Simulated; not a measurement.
# CeSi2Ru2 (I4/mmm): electron–phonon coupling and resistivity

Question: is the lattice of CeSi2Ru2 (I4/mmm) stable, and if so, what are its coupling constant and resistivity?

Calculated with an electronic-structure code; DFT PBEsol, scalar-relativistic, plane waves, PAW, the trivalent lanthanide norm-conserving with 4f in the core; PAW set nc+soft_1.

Experimental background.

For CeRu2Si2 (bulk crystal), “The effect of uniaxial pressure on the magnetic anomalies of the heavy-fermion metamagnet CeRu2Si2” (2002, arxiv:cond-mat/0206167) quotes earlier work: Sommerfeld coefficient γ (electronic specific-heat coefficient in zero field) 360 mJ/(mol K²).

## Step 1: Starting point

It takes space group I4/mmm (No. 139, tetragonal). Conventional cell: a = 4.185 Å, b = 4.185 Å, c = 9.794 Å, α = 90.00°, β = 90.00°, γ = 90.00°. Nearest to Ce lie 8 Ru at 3.22 Å and 10 Si at 3.23 to 3.61 Å. Nearest to Si lie 4 Ru at 2.39 Å and 1 Si at 2.58 Å and 5 Ce at 3.23 to 3.61 Å. Ru has 4 Si at 2.39 Å and 4 Ru at 2.96 Å and 4 Ce at 3.22 Å nearest. Farther neighbours are not listed.

## Step 2: Rough relaxation

Large forces or a large pressure at the start call for a first relaxation with loose thresholds.

input.yaml

```yaml
crystal:
  lattice:
    - [-2.0925, 2.0925, 4.897]
    - [2.0925, -2.0925, 4.897]
    - [2.0925, 2.0925, -4.897]
  atoms:
    - { symbol: Ce, position: [0.0, 0.0, 0.0] }
    - { symbol: Si, position: [0.3684, 0.3684, 0.0] }
    - { symbol: Si, position: [0.6316, 0.6316, 0.0] }
    - { symbol: Ru, position: [0.75, 0.25, 0.5] }
    - { symbol: Ru, position: [0.25, 0.75, 0.5] }
kpoints:
  mp_grid: { grid: [6, 6, 6] }
hamiltonian:
  xc: pbesol
  pseudopotentials:
    kind: paw
    paw:
      Ce: "pseudopotentials/pbe/nc/lanthanide_3plus/Ce.nc.paw"
      folder: soft_1
    xc_functional: pbe
scf:
  occupations: { method: gaussian, width: 0.1 }
output:
  forces: true
  stress: true
  eigenvalues: true
relax:
  adjacent_minimum: "off"
  f_tol: 0.05
  max_steps: 80
  cell: { stress_tol: 0.5 }
```

The run is started by

```
$ dft run input.yaml --threads 8 --pin off --max-ram 20480MiB --backend cpu --events-out ev --progress --plain --runs-dir out
```

Numbers of over 12 decimals in the logs are rounded to 6 here.

Log:

```text
The last accepted step is kept in <dir> (removed where the run ends without a failure and the disk answers)
Ce: read from a norm-conserving record beside PAW files; such a site has no one-centre terms, and under a hybrid no exact exchange with its core (scaled_semilocal), whatever hamiltonian.pseudopotentials.frozen_core_exchange says
Engine: dft, aarch64-unknown-linux-gnu
Pseudopotentials: kind: paw
Pseudopotential: Ce, nc, valence charge 11, recommended cutoff 653.07327 eV (normal), <dir>
Pseudopotential: Si, paw, valence charge 4, recommended cutoff 420 eV (normal), soft_1/Si.paw
Pseudopotential: Ru, paw, valence charge 16, recommended cutoff 420 eV (normal), soft_1/Ru.paw
Functional definition: PBEsol
  exchange = pbesol_x
  correlation = pbesol_c
Crystal: 5 atoms, lattice volume = 85.767 Å³
Basis set: ecut = 653.07327 eV, 3261 PW (Γ), exchange–correlation on 96×96×96 points (8 copies of the dense FFT grid, shifted against one another)
Bands: 31, of which v1, the nominal top of the filled ones, is band 26 counted from 1 (25 counted from 0)
Symmetry: 16 space group operations
Space group: I4/mmm (ITA 139), of the structure as read, at distance tolerance 4.4e-5 Å
k-points: 30 of 216
Non-local potential: Ce, projectors of the file, l = 0: 2, l = 1: 2, l = 2: 2, l = 3: 1
Non-local potential: Si, projectors of the file, l = 0: 2, l = 1: 2, l = 2: 1
Non-local potential: Ru, projectors of the file, l = 0: 3, l = 1: 2, l = 2: 2, l = 3: 1
PAW form: soft (Blöchl's): semilocal exchange-correlation on the pseudo side does not see the compensation charge
PAW frozen core: Si, regenerated for the run's functional, and the local potential with it (the file was generated under x = pbe(κ = 0.804, μ = 0.219515), c = pbe(β = 0.066725))
PAW frozen core: Ru, regenerated for the run's functional, and the local potential with it (the file was generated under x = pbe(κ = 0.804, μ = 0.219515), c = pbe(β = 0.066725))
PAW one-centre angular grid: Si, 110 points (default); XC on 64 Gauss nodes
PAW one-centre angular grid: Ru, 590 points (default); XC on 64 Gauss nodes
Initial density: superposition of atomic densities (chi_scale 0.1, normalization cell, long waves kept (reshape's long-wave potential 0.00 eV rms))
Initial wavefunctions: pseudopotential atomic-orbital guess
Functional: x = pbesol(κ = 0.804, μ = 0.123457), c = pbesol(β = 0.046)
SCF iter   1: F=—  HF=-13858.128442 eV  |F-HF|=—  |Δ(HF+E_count)|=         —  Δρ=1.74e-1  dr2=4.92e1  ethr=3.10e-3  ⟨swp⟩=5.9  Hψ=3842  notcnv=0
preconditioner: auto → Kerker (q_TF=auto, 2.502 Å⁻¹)  [metal: Δε(μ)=0.022 eV  Ē_g=8.399 eV  σ=0.100 eV  W_gap=0.12  n_scr=30 (ndim 8)  ℏωp=23.0 eV  f_vac=0.000  D(μ)=3.70/eV (n_scr^D=32)]
SCF iter   2: F=—  HF=-13851.558920 eV  |F-HF|=—  |Δ(HF+E_count)|=    6.57e0  Δρ=5.44e-2  dr2=4.33e0  ethr=3.10e-3  ⟨swp⟩=3.5  Hψ=2255  notcnv=0  defer=17
preconditioner: auto → Resta (q_TF=auto, 2.502 Å⁻¹)  ε∞=8.9  [insulator: Δε(μ)=0.108 eV  Ē_g=8.171 eV  σ=0.100 eV  W_gap=0.55  n_scr=30 (ndim 8)  ℏωp=23.0 eV  f_vac=0.000  D(μ)=1.69/eV (n_scr^D=10)  ε∞_Penn≈8.9]
SCF iter   3: F=—  HF=-13850.969043 eV  |F-HF|=—  |Δ(HF+E_count)|=   5.90e-1  Δρ=1.10e-2  dr2=5.01e-2  ethr=3.10e-3  ⟨swp⟩=2.7  Hψ=1567  notcnv=0  defer=24
SCF iter   4: F=—  HF=-13850.972048 eV  |F-HF|=—  |Δ(HF+E_count)|=   3.01e-3  Δρ=2.17e-3  dr2=3.82e-3  ethr=9.83e-5  ⟨swp⟩=2.1  Hψ=1798  notcnv=0  defer=24
SCF iter   5: F=—  HF=-13850.971026 eV  |F-HF|=—  |Δ(HF+E_count)|=   1.02e-3  Δρ=5.77e-4  dr2=2.98e-4  ethr=7.50e-6  ⟨swp⟩=2.2  Hψ=1334  notcnv=0  defer=24
SCF iter   6: F=—  HF=-13850.970954 eV  |F-HF|=—  |Δ(HF+E_count)|=   7.21e-5  Δρ=9.36e-5  dr2=8.31e-6  ethr=5.83e-7  ⟨swp⟩=2.0  Hψ=1281  notcnv=0  defer=24
SCF iter   7: F=—  HF=-13850.970851 eV  |F-HF|=—  |Δ(HF+E_count)|=   1.03e-4  Δρ=1.53e-5  dr2=1.95e-7  ethr=1.63e-8  ⟨swp⟩=2.2  Hψ=1298  notcnv=0  defer=24
SCF iter   8: F=-13850.970851 eV  HF=-13850.970851 eV  |F-HF|=9.04e-9  |Δ(HF+E_count)|=   7.52e-9  Δρ=3.52e-6  dr2=1.32e-8  ethr=1.96e-10  ⟨swp⟩=10.0  Hψ=4247  notcnv=0
SCF 1 converged in 8 iterations: F = -13850.970851 eV  dr2 = 1.32e-8
  greatest PAW one-centre occupation: 1.000 electrons in one spin orbital (limit 2), on the Ru atom at site 4 (counted from 0), in its partial waves of l = 0
relax step   1: F+E_penalty+E_count = -13850.97085059 eV  Δ(F+E_penalty+E_count) = +0.000e0 eV  max|allowed force component| = 6.279e-1 eV/Å  Δτ_max = 0.0000 Å  P = -0.272 GPa  Ω = 85.767 Å³  (8 SCF iters, dr2 threshold 1.00e-7 eV, accepted)
Crystal: 5 atoms, lattice volume = 86.520 Å³
Basis set: ecut = 653.07327 eV, 3301 PW (Γ), exchange–correlation on 96×96×96 points (8 copies of the dense FFT grid, shifted against one another)
Initial density: handed on by an earlier stage of this run
Initial wavefunctions: those handed on with the density
iter 1 solved again at ethr=9.38e-5 eV; its pass at ethr=3.10e-3 eV (dr2=4.78e-2 eV) is discarded
SCF iter   1: F=—  HF=-13851.005802 eV  |F-HF|=—  |Δ(HF+E_count)|=         —  Δρ=4.55e-3  dr2=4.73e-2  ethr=9.38e-5  ⟨swp⟩=1.4  Hψ=4285  notcnv=0
preconditioner: auto → Kerker (q_TF=auto, 2.498 Å⁻¹)  [metal: Δε(μ)=0.031 eV  Ē_g=8.159 eV  σ=0.100 eV  W_gap=0.17  n_scr=30 (ndim 8)  ℏωp=22.9 eV  f_vac=0.000  D(μ)=1.60/eV (n_scr^D=10)]
SCF iter   2: F=—  HF=-13851.000703 eV  |F-HF|=—  |Δ(HF+E_count)|=   5.10e-3  Δρ=1.97e-3  dr2=1.09e-2  ethr=9.27e-5  ⟨swp⟩=1.0  Hψ=930  notcnv=0
SCF iter   3: F=—  HF=-13850.998985 eV  |F-HF|=—  |Δ(HF+E_count)|=   1.72e-3  Δρ=3.88e-4  dr2=4.29e-4  ethr=2.13e-5  ⟨swp⟩=1.9  Hψ=1083  notcnv=0
SCF iter   4: F=—  HF=-13850.998790 eV  |F-HF|=—  |Δ(HF+E_count)|=   1.96e-4  Δρ=8.33e-5  dr2=8.84e-6  ethr=8.42e-7  ⟨swp⟩=2.0  Hψ=1280  notcnv=0
SCF iter   5: F=—  HF=-13850.998787 eV  |F-HF|=—  |Δ(HF+E_count)|=   2.09e-6  Δρ=1.97e-5  dr2=6.38e-7  ethr=1.73e-8  ⟨swp⟩=2.0  Hψ=1362  notcnv=0
SCF iter   6: F=-13850.998787 eV  HF=-13850.998787 eV  |F-HF|=7.72e-9  |Δ(HF+E_count)|=   1.38e-7  Δρ=4.15e-6  dr2=1.83e-8  ethr=9.80e-10  ⟨swp⟩=5.3  Hψ=3736  notcnv=0
SCF 2 converged in 6 iterations: F = -13850.998787 eV  dr2 = 1.83e-8
relax step   2: F+E_penalty+E_count = -13850.99878728 eV  Δ(F+E_penalty+E_count) = -2.794e-2 eV  max|allowed force component| = 2.464e-1 eV/Å  Δτ_max = 0.0368 Å  P = -0.737 GPa  Ω = 86.520 Å³  energy of the carried Pulay correction = -1.770e-5 eV  (6 SCF iters, dr2 threshold 5.00e-7 eV, accepted)
Crystal: 5 atoms, lattice volume = 85.846 Å³
iter 1 solved again at ethr=4.11e-6 eV; its pass at ethr=3.10e-3 eV (dr2=2.09e-3 eV) is discarded
SCF iter   1: F=—  HF=-13851.002793 eV  |F-HF|=—  |Δ(HF+E_count)|=         —  Δρ=1.37e-3  dr2=2.20e-3  ethr=4.11e-6  ⟨swp⟩=2.0  Hψ=5214  notcnv=0
preconditioner: auto → Kerker (q_TF=auto, 2.501 Å⁻¹)  [metal: Δε(μ)=0.077 eV  Ē_g=8.220 eV  σ=0.100 eV  W_gap=0.40  n_scr=30 (ndim 8)  ℏωp=23.0 eV  f_vac=0.000  D(μ)=1.72/eV (n_scr^D=10)]
SCF iter   2: F=—  HF=-13851.002395 eV  |F-HF|=—  |Δ(HF+E_count)|=   3.98e-4  Δρ=8.32e-4  dr2=9.46e-4  ethr=4.11e-6  ⟨swp⟩=1.0  Hψ=930  notcnv=0
SCF iter   3: F=—  HF=-13851.002114 eV  |F-HF|=—  |Δ(HF+E_count)|=   2.80e-4  Δρ=8.65e-5  dr2=6.50e-6  ethr=1.86e-6  ⟨swp⟩=2.0  Hψ=1307  notcnv=0
SCF iter   4: F=—  HF=-13851.002009 eV  |F-HF|=—  |Δ(HF+E_count)|=   1.05e-4  Δρ=1.93e-5  dr2=7.58e-7  ethr=1.28e-8  ⟨swp⟩=2.5  Hψ=1413  notcnv=0
iter 5 did not close the SCF: its close was put off for the readings that it lacked (scf_convergence_deferred on its scf_iter line)
SCF iter   5: F=-13851.002009 eV  HF=-13851.002009 eV  |F-HF|=1.14e-8  |Δ(HF+E_count)|=   1.88e-7  Δρ=4.33e-6  dr2=2.67e-8  ethr=1.49e-9  ⟨swp⟩=2.1  Hψ=1243  notcnv=0
SCF iter   6: F=-13851.002009 eV  HF=-13851.002009 eV  |F-HF|=7.42e-10  |Δ(HF+E_count)|=   6.79e-9  Δρ=1.17e-6  dr2=1.66e-9  ethr=5.24e-11  ⟨swp⟩=2.2  Hψ=2729  notcnv=0
SCF 3 converged in 6 iterations: F = -13851.002009 eV  dr2 = 1.66e-9
relax step   3: F+E_penalty+E_count = -13851.00200887 eV  Δ(F+E_penalty+E_count) = -3.222e-3 eV  max|allowed force component| = 9.502e-2 eV/Å  Δτ_max = 0.0222 Å  P = +1.641 GPa  Ω = 85.846 Å³  energy of the carried Pulay correction = -1.853e-6 eV  (6 SCF iters, dr2 threshold 5.00e-7 eV, accepted)
[...]
relax step   4: F+E_penalty+E_count = -13851.00612683 eV  Δ(F+E_penalty+E_count) = -4.118e-3 eV  max|allowed force component| = 9.895e-3 eV/Å  Δτ_max = 0.0010 Å  P = -0.116 GPa  Ω = 86.693 Å³  energy of the carried Pulay correction = -2.174e-5 eV  (6 SCF iters, dr2 threshold 5.00e-7 eV, accepted)
Initial wavefunctions: pseudopotential atomic-orbital guess (no wavefunctions were taken with the density)
iter 1 solved again at ethr=2.16e-7 eV; its pass at ethr=3.10e-3 eV (dr2=1.10e-4 eV) is discarded
SCF iter   1: F=—  HF=-13851.006241 eV  |F-HF|=—  |Δ(HF+E_count)|=         —  Δρ=1.81e-4  dr2=3.77e-7  ethr=2.16e-7  ⟨swp⟩=3.1  Hψ=6399  notcnv=0
preconditioner: auto → Kerker (q_TF=auto, 2.497 Å⁻¹)  [metal: Δε(μ)=0.062 eV  Ē_g=8.170 eV  σ=0.100 eV  W_gap=0.33  n_scr=30 (ndim 8)  ℏωp=22.9 eV  f_vac=0.000  D(μ)=1.75/eV (n_scr^D=10)]
SCF iter   2: F=—  HF=-13851.006145 eV  |F-HF|=—  |Δ(HF+E_count)|=   9.58e-5  Δρ=9.11e-5  dr2=9.60e-8  ethr=7.38e-10  ⟨swp⟩=2.0  Hψ=1427  notcnv=0
iter 3 did not close the SCF: its close was put off for the readings that it lacked (scf_convergence_deferred on its scf_iter line)
SCF iter   3: F=-13851.006148 eV  HF=-13851.006148 eV  |F-HF|=3.09e-11  |Δ(HF+E_count)|=   2.82e-6  Δρ=3.15e-7  dr2=7.66e-11  ethr=1.88e-10  ⟨swp⟩=1.0  Hψ=930  notcnv=0
iter 4 did not close the SCF: its close was put off for the readings that it lacked (scf_convergence_deferred on its scf_iter line)
SCF iter   4: F=-13851.006148 eV  HF=-13851.006148 eV  |F-HF|=7.28e-12  |Δ(HF+E_count)|=  2.55e-11  Δρ=1.32e-7  dr2=2.24e-11  ethr=1.00e-12  ⟨swp⟩=2.0  Hψ=1270  notcnv=0
iter 5 did not close the SCF: its close was put off for the readings that it lacked (scf_convergence_deferred on its scf_iter line)
SCF iter   5: F=-13851.006148 eV  HF=-13851.006148 eV  |F-HF|=7.28e-12  |Δ(HF+E_count)|=  1.82e-12  Δρ=7.29e-8  dr2=5.56e-12  ethr=1.00e-12  ⟨swp⟩=1.0  Hψ=930  notcnv=0
iter 6 did not close the SCF: its close was put off for the readings that it lacked (scf_convergence_deferred on its scf_iter line)
SCF iter   6: F=-13851.006148 eV  HF=-13851.006148 eV  |F-HF|=0.00e0  |Δ(HF+E_count)|=    0.00e0  Δρ=2.50e-8  dr2=9.60e-13  ethr=1.00e-12  ⟨swp⟩=1.0  Hψ=930  notcnv=0
SCF iter   7: F=-13851.006148 eV  HF=-13851.006148 eV  |F-HF|=3.64e-12  |Δ(HF+E_count)|=  3.64e-12  Δρ=6.61e-9  dr2=4.25e-14  ethr=1.00e-12  ⟨swp⟩=1.2  Hψ=2036  notcnv=0
SCF 5 converged in 7 iterations: F = -13851.006148 eV  dr2 = 4.25e-14
relax step   5: F+E_penalty+E_count = -13851.00614820 eV  Δ(F+E_penalty+E_count) = -2.137e-5 eV  max|allowed force component| = 9.902e-3 eV/Å  Δτ_max = 0.0000 Å  P = -0.116 GPa  Ω = 86.693 Å³  stress off target by 2.03e-1 GPa  SCF on the basis re-selected at this cell (its energy is not comparable with the rows above)  (7 SCF iters)
basis re-selected at this cell: Δ(F+E_penalty+E_count) = -2.137e-5 eV, ΔP = +0.000 GPa vs the last step (what re-selecting the basis moved, of the pressure what is left beyond the Pulay correction that the steps carried, after the strain that the cell walked since its last selection, with what the two solves' SCF thresholds leave and, on support functions, any second-order correction that the steps lacked; it is no m [...]
SCF converged after 7 iterations
Free energy (F): -13851.006148 eV
Harris-Foulkes:  -13851.006148 eV  (|F-HF|=3.64e-12)
Internal energy: -13850.997391 eV  (E = F + TS)
E sigma→0 (E₀):  -13851.001770 eV
Entropy (-TS):   -0.008757 eV (-1.751 meV/atom)
Fermi energy:    14.881075 eV
--- Per-component energies (eV) ---
  E_band       = -293.214154
  E_kinetic    = 1238.593613
  E_local      = -4572.485595  (includes V_loc(G=0)·N_el)
  E_nonlocal   = 943.855031
  E_hartree    = 1688.993867
  E_xc         = -674.227627
  E_vxc        = -700.269484  (∫ρ·V_xc dr)
  E_paw        = -7878.138290  (= ΣΔE_a)
  E_vpaw       = -580.895958  (= ΣTr[D̂ρ^β])
  E_aug_tail   = 0.000507  (compensation charges beyond the density's cutoff)
  E_ewald      = -4598.158612
  E_core_change = 0.569715  (= ΣΔE_core)
  E_smearing   = -0.008757  (= −TS)
  E_closure    = -0.000000  (closes the sum)
  Σ components = -13851.006148   (vs F -13851.006148, Δ=0.00e0)
--- Forces (eV/Å), atoms counted from 1 ---
  atom   1  Ce    -0.00000000    -0.00000000     0.00000000
  atom   2  Si     0.00000000     0.00000000    -0.00990153
  atom   3  Si    -0.00000000    -0.00000000     0.00990153
  atom   4  Ru    -0.00000000     0.00000000    -0.00000000
  atom   5  Ru     0.00000000     0.00000000     0.00000000
  max |Σ_I F_I| component: 3.47e-18 eV/Å
--- Stress (GPa, compression-positive) ---
       -0.072204       0.000000       0.000000
        0.000000      -0.072204      -0.000000
        0.000000       0.000000      -0.203258
  P = ⅓ Tr σ = -0.1159 GPa (-1.159 kbar)
--- Band table (eV; the first three rows and the last of 30) ---
  k-point 0: bands = [... 22 lower, 14.3320, 14.3320, 14.3727, 14.4925, 14.7563, 16.2058, 18.0934, 18.3990, ... 1 higher]
  k-point 1: bands = [... 22 lower, 14.0775, 14.1169, 14.3723, 14.5149, 14.7408, 16.2410, 16.4957, 18.8853, ... 1 higher]
  k-point 2: bands = [... 22 lower, 13.6673, 13.8240, 14.1329, 14.2110, 15.0523, 16.3641, 16.6923, 19.0852, ... 1 higher]
  k-point 29: bands = [... 22 lower, 14.6952, 15.5670, 15.5670, 16.0352, 16.2055, 17.1660, 17.5345, 19.0908, ... 1 higher]
--- Relaxed structure (4 steps of the walk, 4 accepted, 1 SCFs on fresh bases) ---
  F+E_penalty+E_count = -13851.00614820 eV   max|allowed force component| = 9.902e-3 eV/Å   (the final SCF, on the basis selected at the relaxed cell)
  cell:  # Å, volume = 86.6925 Å³
    - [-2.095335, 2.095335, 4.936450]
    - [2.095335, -2.095335, 4.936450]
    - [2.095335, 2.095335, -4.936450]
  atoms:
    - { symbol: Ce, position: [0, 0, 0] }
    - { symbol: Si, position: [0.362479, 0.362479, 0] }
    - { symbol: Si, position: [0.637521, 0.637521, 0] }
    - { symbol: Ru, position: [0.750000, 0.250000, 0.500000] }
    - { symbol: Ru, position: [0.250000, 0.750000, 0.500000] }
```

Run time: 11 s. Hardware: 8 threads of Arm Neoverse N1, shared host; peak memory 0.66 GiB.

The files freeze the 4f shell of Ce into the core, so its moment is left out.

Relaxation path:

```tsv
step	energy less that of the first step (eV)	largest force component (eV/Å)	pressure (GPa)	volume (Å³)
1	0.0000	0.6279	-0.27	85.77
2	-0.0279	0.2464	-0.74	86.52
3	-0.0312	0.0950	1.64	85.85
4	-0.0353	0.0099	-0.12	86.69
5*	-0.0353	0.0099	-0.12	86.69
```

Relaxation steps marked * repeat the geometry before them on a plane-wave basis chosen anew for their cell, so energy and pressure can jump there.

The run keeps the 16 symmetry operations that it works with, so distortions that break them were not tested.

```tsv
conventional cell, symmetrised	before	after	change
a (Å)	4.185	4.191	+0.1 %
b (Å)	4.185	4.191	+0.1 %
c (Å)	9.794	9.873	+0.8 %
volume (Å³/atom)	17.15	17.34	+1.1 %
```

The atoms that moved most (Å, as changes of fractional coordinates times the final cell):

```tsv
atom	dx	dy	dz	length
Si2	0.000	0.000	-0.058	0.058
Si3	0.000	0.000	0.058	0.058
```

Numbers from this step:

* pressure: -0.1159 GPa
* volume per atom: 17.34 Å³/atom
* metallic on mesh: yes
* gap on the k-mesh: 0 eV

The largest force is now 0.0099 eV/Å and the largest stress component 0.20 GPa.

## Step 3: Relaxing cell and atoms

The structure is brought to rest under this functional.

input.yaml, the sections that differ from step 2:

```yaml
crystal:
  lattice:
    - [-2.0953346532, 2.0953346532, 4.9364500837]
    - [2.0953346532, -2.0953346532, 4.9364500837]
    - [2.0953346532, 2.0953346532, -4.9364500837]
  atoms:
    - { symbol: Ce, position: [0.0, 0.0, 0.0] }
    - { symbol: Si, position: [0.3624786415, 0.3624786415, 0.0] }
    - { symbol: Si, position: [0.6375213585, 0.6375213585, 0.0] }
    - { symbol: Ru, position: [0.75, 0.25, 0.5] }
    - { symbol: Ru, position: [0.25, 0.75, 0.5] }
kpoints:
  mp_grid: { grid: [8, 8, 8] }
relax:
  adjacent_minimum: "off"
  f_tol: 0.005
  max_steps: 80
  cell: { stress_tol: 0.05 }
# hamiltonian, scf, output: as in step 2
```

Log:

```text
[the first part of the log is left out]
  E_core_change = 0.569715  (= ΣΔE_core)
  E_smearing   = -0.010582  (= −TS)
  E_closure    = -0.000000  (closes the sum)
  Σ components = -13850.994441   (vs F -13850.994441, Δ=0.00e0)
--- Forces (eV/Å), atoms counted from 1 ---
  atom   1  Ce    -0.00000000     0.00000000    -0.00000000
  atom   2  Si     0.00000000    -0.00000000    -0.00249703
  atom   3  Si     0.00000000    -0.00000000     0.00249703
  atom   4  Ru    -0.00000000     0.00000000     0.00000000
[...]
--- Band table (eV; the first three rows and the last of 59) ---
[...]
--- Relaxed structure (2 steps of the walk, 2 accepted, 1 SCFs on fresh bases) ---
[...]
cell:  # Å, volume = 86.6825 Å³
    - [-2.096115, 2.096115, 4.932205]
    - [2.096115, -2.096115, 4.932205]
    - [2.096115, 2.096115, -4.932205]
  atoms:
    - { symbol: Ce, position: [0, 0, 0] }
    - { symbol: Si, position: [0.362298, 0.362298, 0] }
    - { symbol: Si, position: [0.637702, 0.637702, 0] }
    - { symbol: Ru, position: [0.750000, 0.250000, 0.500000] }
    - { symbol: Ru, position: [0.250000, 0.750000, 0.500000] }
[key lines of the parts left out:]
P = ⅓ Tr σ = -0.0191 GPa (-0.191 kbar)
```

It took 13 s on 8 threads; peak memory 0.74 GiB.

Step by step:

```tsv
step	energy less that of the first step (eV)	largest force component (eV/Å)	pressure (GPa)	volume (Å³)
1	0.0000	0.0255	-0.07	86.69
2	-0.0001	0.0025	-0.02	86.68
3	-0.0001	0.0025	-0.02	86.68
```

The log counts 1 steps on a newly chosen plane-wave basis, not all of them marked here; energy and pressure can jump at such steps.

```tsv
conventional cell, symmetrised	before	after	change
a (Å)	4.191	4.192	+0.0 %
b (Å)	4.191	4.192	+0.0 %
c (Å)	9.873	9.864	-0.1 %
volume (Å³/atom)	17.34	17.34	-0.0 %
```

This step gave:

```yaml
pressure: -0.01912 GPa
```

The largest force is now 0.0025 eV/Å and the largest stress component 0.047 GPa.

(Part 1 of 3 ends here.)

[Logs are printed without paths, hosts, clocks, repeated set-up lines and the standing remarks that a program may print on its own settings, such as how far it seeks lower states.]

[Hosts, paths, dates, database ids (printed as entryN), source tags and the programs' standing remarks are cut or masked in the printed files.]
